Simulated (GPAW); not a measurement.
## Cost against accuracy in the optics of Ba2HN

Aim: to see which settings the spectrum of Ba2HN depends on, and what each costs.

Calculated with GPAW 26.7.0; DFT, LDA, plane-wave PAW (GPAW data sets), scalar-relativistic, RPA, optical limit.

This is a report of a sequence of runs, with most program output left out.

### 1. The structure

It takes space group R-3m (No. 166, trigonal). The conventional cell has a = 4.026 Å, b = 4.026 Å, c = 20.493 Å, α = 90.00°, β = 90.00°, γ = 120.00°. Nearest to Ba lie 3 N at 2.77 Å and 3 H at 3.01 Å. N has 6 Ba at 2.77 Å nearest. Nearest to H lie 6 Ba at 3.01 Å. Farther neighbours and most contacts between anions are not listed.

### 2. Ground state

First the ground state: is it a metal or has it a gap?

This step: DFT, LDA, plane-wave PAW (GPAW data sets), scalar-relativistic, ground state (GPAW 26.7.0).

Contents of gs.py:

```python
from ase import Atoms
from ase.dft.bandgap import bandgap
from gpaw import GPAW, PW, FermiDirac

atoms = Atoms(['Ba', 'Ba', 'N', 'H'],
              cell=[[2.013000000018, 1.162206091889, 6.831000000000],
                    [-2.013000000018, 1.162206091889, 6.831000000000],
                    [0.000000000000, -2.324412183779, 6.831000000000]],
              scaled_positions=[[0.759960000000, 0.759960000000, 0.759960000000],
                                [0.240040000000, 0.240040000000, 0.240040000000],
                                [0.500000000000, 0.500000000000, 0.500000000000],
                                [0.000000000000, 0.000000000000, 0.000000000000]],
              pbc=[True, True, True])
atoms.calc = GPAW(mode=PW(500), xc='LDA', kpts={'size': (7, 7, 7), 'gamma': True},
                  occupations=FermiDirac(0.05), maxiter=150, txt='gs.txt')
print('energy (eV)', atoms.get_potential_energy())
print('Fermi level (eV)', atoms.calc.get_fermi_level())
print('valence electrons', atoms.calc.get_number_of_electrons())
print('gap (eV)', bandgap(atoms.calc, output=None)[0])
print('direct gap (eV)', bandgap(atoms.calc, direct=True, output=None)[0])
atoms.calc.write('gs.gpw')
```

On the command line:

```
OMP_NUM_THREADS=1 python gs.py
```

It took 91 s on 1 thread of Arm Neoverse V1, shared host; peak memory 0.22 GiB.

Read-outs, printed or worked out from the files:

```
energy                 : -18.74 eV
Fermi energy           : 6.845 eV
gap on the k-mesh      : 1.074 eV
direct gap on the mesh : 1.250 eV
electrons              : 26
```

There is a gap, 1.07 eV on this mesh (points off the mesh can give less), so no carriers' term is needed.

### 3. Bands for the response

The response needs many more empty bands than the density does.

This step: DFT, LDA, plane-wave PAW (GPAW data sets), scalar-relativistic, bands at fixed density (GPAW 26.7.0).

Contents of nscf.py:

```python
from ase.dft.bandgap import bandgap
from gpaw import GPAW, FermiDirac

calc = GPAW('gs.gpw').fixed_density(kpts={'size': (10, 10, 10), 'gamma': True}, nbands=65, convergence={'bands': 59},
                                    occupations=FermiDirac(0.001), txt='nscf.txt')
print('gap (eV)', bandgap(calc, output=None)[0])
print('direct gap (eV)', bandgap(calc, direct=True, output=None)[0])
print('top band over the Fermi level (eV)', min(calc.get_eigenvalues(kpt=k)[58] for k in range(len(calc.get_ibz_k_points()))) - calc.get_fermi_level())
calc.write('full.gpw', mode='all')
```

On the command line:

```
OMP_NUM_THREADS=1 python nscf.py
```

It took 19 min on 1 thread; peak memory 0.61 GiB.

Read-outs, printed or worked out from the files:

* gap on the k-mesh: 0.9558 eV
* direct gap on the mesh: 1.272 eV

### 4. Dielectric function, RPA

Transitions between filled and empty bands, summed over the zone, give the optical response, so mesh, band count and broadening shape it.

The induced potential is part of this response.

This step: DFT, LDA, plane-wave PAW (GPAW data sets), scalar-relativistic, RPA, optical limit (GPAW 26.7.0).

Contents of df.py:

```python
from gpaw.response.df import DielectricFunction

df = DielectricFunction('full.gpw', frequencies={'type': 'nonlinear', 'domega0': 0.03, 'omega2': 8},
                        ecut=30,
                        eta=0.1,
                        nbands=59,
                        txt='df.txt')
for direction in ['x', 'z']:
    df.get_dielectric_function(xc='RPA', direction=direction, filename=f'df_{direction}.csv')
```

On the command line:

```
OMP_NUM_THREADS=1 python df.py
```

Elapsed: 3.3 min, on 1 thread; peak memory 0.4 GiB.

This step gave:

```
electronic dielectric constant ε∞, mean over x, y and z (by symmetry where fewer were run) : 6.925
```

The Im ε has structure finer than the step of the table below, so its rows give means over 1 eV, whole bins alone (the curve runs from 0 to 26.6 eV). Peaks (eV: height): E ∥ x 3.0: 7.11, 3.5: 6.02, 4.8: 6.03, 13.7: 1.54; E ∥ z 2.3: 7.57, 6.2: 5.08, 6.9: 4.82, 21.6: 1.49.

Sum at mesh points, not converged in k; values under the direct gap are tails of Lorentzian lines. Table of Im ε by photon energy; means over each step:

```csv
photon energy (eV),E ∥ x,E ∥ z
1,0.472,0.348
2,4.27,4.00
3,6.16,6.08
4,5.03,2.93
5,5.16,2.98
6,3.99,4.17
7,2.97,4.21
8,2.70,3.29
9,1.68,1.46
10,1.07,0.956
11,0.802,0.554
12,0.704,0.584
13,0.868,0.739
14,1.40,1.16
15,1.22,1.15
16,1.25,1.10
17,1.13,1.04
18,1.04,1.10
19,1.04,0.970
20,1.05,1.09
21,1.14,1.41
22,1.36,1.30
23,0.908,0.970
24,0.643,0.626
25,0.529,0.585
26,0.468,0.539
```

### 5. Fewer bands

Transitions reach only as high as the empty bands summed, and the bands left out also lower the static response.

df.py, as its differences from that of step 4:

```diff
@@ -5,5 +5,5 @@
                         eta=0.1,
-                        nbands=59,
+                        nbands=28,
                         txt='df.txt')
-for direction in ['x', 'z']:
+for direction in ['x']:
     df.get_dielectric_function(xc='RPA', direction=direction, filename=f'df_{direction}.csv')
```

On the command line:

```
OMP_NUM_THREADS=1 python df.py
```

Wall time 82 s (1 thread); peak memory 0.38 GiB.

Read-outs, printed or worked out from the files:

```
electronic dielectric constant ε∞ along x : 7.084
```

The runs together. The Im ε by photon energy; read off at these points:

```csv
photon energy (eV),base run,fewer bands
0.00,0,0
0.50,0.0756,0.0750
1.00,0.249,0.246
1.50,1.88,1.85
2.00,4.01,3.96
2.50,6.25,6.24
3.00,7.07,7.11
3.50,6.02,6.04
3.85,6.02,6.05
4.00,5.01,5.04
4.50,5.15,5.16
4.79,6.03,6.06
5.00,5.18,5.26
5.50,4.45,4.53
6.00,3.91,3.99
6.50,3.08,3.18
7.00,2.93,3.02
7.50,2.99,3.12
8.00,2.63,2.77
8.50,2.04,2.12
9.00,1.73,1.80
9.50,1.20,1.28
10.00,1.08,1.18
10.50,1.08,1.17
11.00,0.771,-
11.50,0.697,-
12.00,0.766,-
12.50,0.639,-
13.00,0.728,-
13.50,1.39,-
13.69,1.54,-
14.00,1.43,-
14.50,1.13,-
15.00,1.23,-
15.50,1.37,-
16.00,1.22,-
16.50,1.23,-
17.00,1.10,-
17.50,1.07,-
18.00,1.05,-
18.50,1.04,-
19.00,1.02,-
19.50,1.04,-
20.00,1.04,-
20.50,1.06,-
21.00,1.09,-
21.50,1.37,-
22.00,1.45,-
22.50,1.14,-
23.00,0.862,-
23.50,0.723,-
24.00,0.632,-
24.50,0.594,-
25.00,0.537,-
25.50,0.462,-
26.00,0.453,-
26.50,0.514,-
```

ε∞ along x goes from 7.16 to 7.08, at about the same cost with the bands' step included (this step alone took 82 s, against 3.3 min). The two runs hold different numbers of directions, so their times don't compare closely.

### 6. Broadening, 0.02 eV

Only the lines' width or shape changes, not the transitions.

df.py, as its differences from that of step 5:

```diff
@@ -4,4 +4,4 @@
                         ecut=30,
-                        eta=0.1,
-                        nbands=28,
+                        eta=0.02,
+                        nbands=59,
                         txt='df.txt')
```

On the command line:

```
OMP_NUM_THREADS=1 python df.py
```

Elapsed: 3.3 min, on 1 thread; peak memory 0.4 GiB.

Numbers from this step:

| Quantity | Value |
| --- | --- |
| electronic dielectric constant ε∞ along x | 7.170 |

The Im ε has structure finer than the step of the table below, so its rows give means over 1 eV, whole bins alone (the curve runs from 0 to 26.6 eV). Peaks (eV: height): base run 3.0: 7.11, 3.5: 6.02, 4.8: 6.03, 13.7: 1.54; broadening, 0.02 eV 2.3: 7.63, 2.5: 7.64, 2.7: 7.61, 3.0: 9.51, 3.5: 7.48, 3.8: 7.93, 4.8: 7.18.

The runs together. Table of Im ε by photon energy; means over each step:

```csv
photon energy (eV),base run,"broadening, 0.02 eV"
1,0.472,0.276
2,4.27,4.47
3,6.16,6.46
4,5.03,5.00
5,5.16,5.39
6,3.99,4.08
7,2.97,2.92
8,2.70,2.77
9,1.68,1.67
10,1.07,1.02
11,0.802,0.773
12,0.704,0.676
13,0.868,0.831
14,1.40,1.46
15,1.22,1.21
16,1.25,1.26
17,1.13,1.13
18,1.04,1.04
19,1.04,1.04
20,1.05,1.06
21,1.14,1.14
22,1.36,1.41
23,0.908,0.908
24,0.643,0.633
25,0.529,0.520
26,0.468,0.460
```

ε∞ along x hardly moves (7.164 to 7.170), at about the same cost with the bands' step included (this step alone took 3.3 min, against 3.3 min). The two runs hold different numbers of directions, so their times don't compare closely.

### 7. Another setting tried

In this try the input is made faulty on purpose, to show what that does.

df.py, as its differences from that of step 6:

```diff
@@ -3,4 +3,4 @@
 df = DielectricFunction('full.gpw', frequencies={'type': 'nonlinear', 'domega0': 0.03, 'omega2': 8},
-                        ecut=30,
-                        eta=0.02,
+                        ecut=1,
+                        eta=0.1,
                         nbands=59,
```

On the command line:

```
OMP_NUM_THREADS=1 python df.py
```

Elapsed: 3.4 min, on 1 thread; peak memory 0.39 GiB.

The run finished. A setting was moved off its sound value on purpose, so it serves as a test and not as the result.

The fault put into the input: a local-field cutoff so low that hardly any G vector is left.

The base run's input doesn't have this fault.

ε∞ along x goes from 7.16 to 7.88, at about the same cost with the bands' step included (this step alone took 3.4 min, against 3.3 min).

The runs together. Im ε against photon energy; read off at these points:

```csv
photon energy (eV),sound run,this run
0.00,0,0
0.50,0.0756,0.0869
1.00,0.249,0.292
1.50,1.88,2.28
2.00,4.01,4.70
2.50,6.25,6.88
3.00,7.07,7.57
3.50,6.02,6.47
3.85,6.02,6.45
4.00,5.01,5.43
4.50,5.15,6.02
4.65,5.82,6.69
4.79,6.03,6.57
5.00,5.18,5.45
5.50,4.45,4.75
6.00,3.91,4.16
6.50,3.08,3.20
7.00,2.93,3.09
7.50,2.99,3.08
8.00,2.63,2.70
8.50,2.04,2.06
9.00,1.73,1.72
9.50,1.20,1.19
10.00,1.08,1.07
10.50,1.08,1.01
11.00,0.771,0.770
11.50,0.697,0.835
12.00,0.766,1.10
12.50,0.639,0.859
13.00,0.728,1.30
13.50,1.39,3.02
13.69,1.54,2.98
14.00,1.43,2.43
14.50,1.13,1.78
15.00,1.23,2.35
15.50,1.37,2.28
16.00,1.22,1.99
16.50,1.23,1.98
17.00,1.10,1.78
17.50,1.07,1.92
18.00,1.05,1.88
18.50,1.04,1.92
19.00,1.02,2.01
19.50,1.04,1.84
20.00,1.04,1.52
20.50,1.06,1.08
21.00,1.09,0.976
21.50,1.37,0.686
22.00,1.45,0.471
22.50,1.14,0.406
23.00,0.862,0.377
23.50,0.723,0.323
24.00,0.632,0.367
24.50,0.594,0.306
25.00,0.537,0.299
25.50,0.462,0.282
26.00,0.453,0.301
26.50,0.514,0.267
```

### 8. Long-range kernel, α = 0.1 with scissors of 0.5 eV

A model kernel that shifts strength to the edge, as excitons do.

This step: DFT, LDA, plane-wave PAW (GPAW data sets), scalar-relativistic, linear-response TDDFT with the long-range kernel, α = 0.1, optical limit (GPAW 26.7.0).

Contents of df.py:

```python
from gpaw.response.df import DielectricFunction

df = DielectricFunction('full.gpw', frequencies={'type': 'nonlinear', 'domega0': 0.03, 'omega2': 8},
                        ecut=30,
                        eta=0.1,
                        nbands=59,
                        eshift=0.5,
                        txt='df.txt')
for direction in ['x']:
    df.get_dielectric_function(xc='LR0.1', direction=direction, filename=f'df_{direction}.csv')
```

On the command line:

```
OMP_NUM_THREADS=1 python df.py
```

It took 3.5 min on 1 thread; peak memory 0.41 GiB.

This step gave:

```
electronic dielectric constant ε∞ along x : 6.677
main peak of Im epsilon, first axis       : 3.474 eV
```

The Im ε has structure finer than the step of the table below, so its rows give means over 1 eV, whole bins alone (the curve runs from 0 to 26.6 eV). Peaks (eV: height): base run 3.0: 7.11, 3.5: 6.02, 4.8: 6.03, 13.7: 1.54; long-range kernel, α = 0.1 with scissors of 0.5 eV 3.5: 7.53, 4.0: 6.30, 5.3: 6.15.

The runs together. The Im ε by photon energy; means over each step:

```csv
photon energy (eV),base run,"long-range kernel, α = 0.1 with scissors of 0.5 eV"
1,0.472,0.128
2,4.27,2.18
3,6.16,6.64
4,5.03,5.96
5,5.16,5.20
6,3.99,4.43
7,2.97,3.33
8,2.70,2.92
9,1.68,2.16
10,1.07,1.28
11,0.802,0.938
12,0.704,0.716
13,0.868,0.699
14,1.40,1.28
15,1.22,1.21
16,1.25,1.32
17,1.13,1.20
18,1.04,1.07
19,1.04,1.04
20,1.05,1.04
21,1.14,1.07
22,1.36,1.33
23,0.908,1.13
24,0.643,0.719
25,0.529,0.596
26,0.468,0.472
```

ε∞ along x goes from 7.16 to 6.68, at about the same cost with the bands' step included (this step alone took 3.5 min, against 3.3 min). Kernel and scissors change together here, so their effects are mixed. The two runs hold different numbers of directions, so their times don't compare closely.

### 9. Coarser mesh, 4×4×4

The spectrum is a sum over the zone, so the mesh is the first thing to converge.

This step: DFT, LDA, plane-wave PAW (GPAW data sets), scalar-relativistic, bands at fixed density (GPAW 26.7.0).

nscf.py, as its differences from that of step 3:

```diff
@@ -3,3 +3,3 @@
 
-calc = GPAW('gs.gpw').fixed_density(kpts={'size': (10, 10, 10), 'gamma': True}, nbands=65, convergence={'bands': 59},
+calc = GPAW('gs.gpw').fixed_density(kpts={'size': (4, 4, 4), 'gamma': True}, nbands=65, convergence={'bands': 59},
                                     occupations=FermiDirac(0.001), txt='nscf.txt')
```

On the command line:

```
OMP_NUM_THREADS=1 python nscf.py
```

It took 2 min on 1 thread; peak memory 0.29 GiB.

Read-outs, printed or worked out from the files:

* gap on the k-mesh: 0.9219 eV
* direct gap on the mesh: 1.276 eV

Against step 3 (now k-mesh 4×4×4), the gap on the k-mesh goes from 0.96 to 0.92 eV.

### 10. Dielectric function on the coarser mesh, 4×4×4

A change of the response mesh tests the sum over the zone.

This step: DFT, LDA, plane-wave PAW (GPAW data sets), scalar-relativistic, RPA, optical limit (GPAW 26.7.0).

Contents of df.py:

```python
from gpaw.response.df import DielectricFunction

df = DielectricFunction('full.gpw', frequencies={'type': 'nonlinear', 'domega0': 0.03, 'omega2': 8},
                        ecut=30,
                        eta=0.1,
                        nbands=59,
                        txt='df.txt')
for direction in ['x']:
    df.get_dielectric_function(xc='RPA', direction=direction, filename=f'df_{direction}.csv')
```

On the command line:

```
OMP_NUM_THREADS=1 python df.py
```

Wall time 24 s (1 thread); peak memory 0.38 GiB.

Read-outs, printed or worked out from the files:

```
electronic dielectric constant ε∞ along x : 7.636
```

The sum runs over mesh points 0.46 Å⁻¹ apart with no interpolation, so peaks are partly noise of the mesh; over so small a direct gap single mesh points weigh heavily, so ε∞, n and their changes from run to run can be far off.

The Im ε has structure finer than the step of the table below, so its rows give means over 1 eV, whole bins alone (the curve runs from 0 to 26.6 eV). Peaks (eV: height): base run 3.0: 7.11, 3.5: 6.02, 4.8: 6.03, 13.7: 1.54; dielectric function on the coarser mesh, 4×4×4 2.3: 9.73, 2.9: 11.0, 3.9: 6.63, 4.7: 7.13, 5.4: 6.74.

The runs together. Table of Im ε by photon energy; means over each step:

```csv
photon energy (eV),base run,"dielectric function on the coarser mesh, 4×4×4"
1,0.472,0.684
2,4.27,5.43
3,6.16,6.52
4,5.03,4.45
5,5.16,5.47
6,3.99,4.11
7,2.97,2.59
8,2.70,2.65
9,1.68,1.83
10,1.07,1.20
11,0.802,0.793
12,0.704,0.733
13,0.868,0.861
14,1.40,1.30
15,1.22,1.16
16,1.25,1.20
17,1.13,1.31
18,1.04,1.14
19,1.04,0.994
20,1.05,1.02
21,1.14,0.998
22,1.36,1.35
23,0.908,1.07
24,0.643,0.628
25,0.529,0.524
26,0.468,0.451
```

ε∞ along x goes from 7.16 to 7.64, in 11 % of the base run's time with the bands' step included (this step alone took 24 s, against 3.3 min). The two runs hold different numbers of directions, so their times don't compare closely.

### 11. Runs side by side

Missteps, static runs and runs along another axis are left out of this table.

Times include the step that made the bands; memory is that of the last step alone.

Times are for 1 thread of Arm Neoverse V1, shared host. The series side by side:

```csv
no.,run,electronic dielectric constant ε∞ along x,time,memory (GiB)
1,"dielectric function, RPA",7.164,23 min,0.4
2,fewer bands,7.084,21 min,0.38
3,"broadening, 0.02 eV",7.170,23 min,0.4
4,"long-range kernel, α = 0.1 with scissors of 0.5 eV",6.677,23 min,0.41
5,"dielectric function on the coarser mesh, 4×4×4",7.636,2.5 min,0.38
```

### 12. What came out

```json
{
 "electronic dielectric constant ε∞, mean over x, y and z (by symmetry where fewer were run) (RPA)": "6.93"
}
```

**Reading.** ε∞, missteps apart, moves most in “long-range kernel, α = 0.1 with scissors of 0.5 eV, E ∥ x” (-7 %), “dielectric function on the coarser mesh, 4×4×4, E ∥ x” (+7 %) and “fewer bands, E ∥ x” (-1 %). It changes by under 1 % in “broadening, 0.02 eV, E ∥ x”. On the mesh the gap is 0.96 eV and the least direct gap 1.27 eV, so on this mesh the band edges lie at different points. Across the runs of step 11 the electronic dielectric constant ε∞ along x runs from 6.68 (long-range kernel, α = 0.1 with scissors of 0.5 eV) to 7.64 (dielectric function on the coarser mesh, 4×4×4), while the wall time spans a factor of 9.3. In the base spectrum excitons and phonon-assisted transitions are missing; LDA gaps are as a rule too small, which pulls the onset down and ε∞ up. Long-range and bootstrap kernels model the attraction of electron and hole only roughly. Spin-orbit coupling is left out although heavy atoms are present. The curves end at 27 eV, about where the summed bands run out. In the base run the sum runs over mesh points 0.18 Å⁻¹ apart with no interpolation, so peaks are partly noise of the mesh; over so small a direct gap single mesh points weigh heavily, so ε∞, n and their changes from run to run can be far off.

[Machine, clock and banner lines and Python warnings are left out of the logs.]

[Logs are printed without paths, hosts, clocks, repeated set-up lines and the standing remarks that a program may print on its own settings, such as how far it seeks lower states.]

[Hosts, paths, dates, database ids (printed as entryN), source tags and the programs' standing remarks are cut or masked in the printed files.]
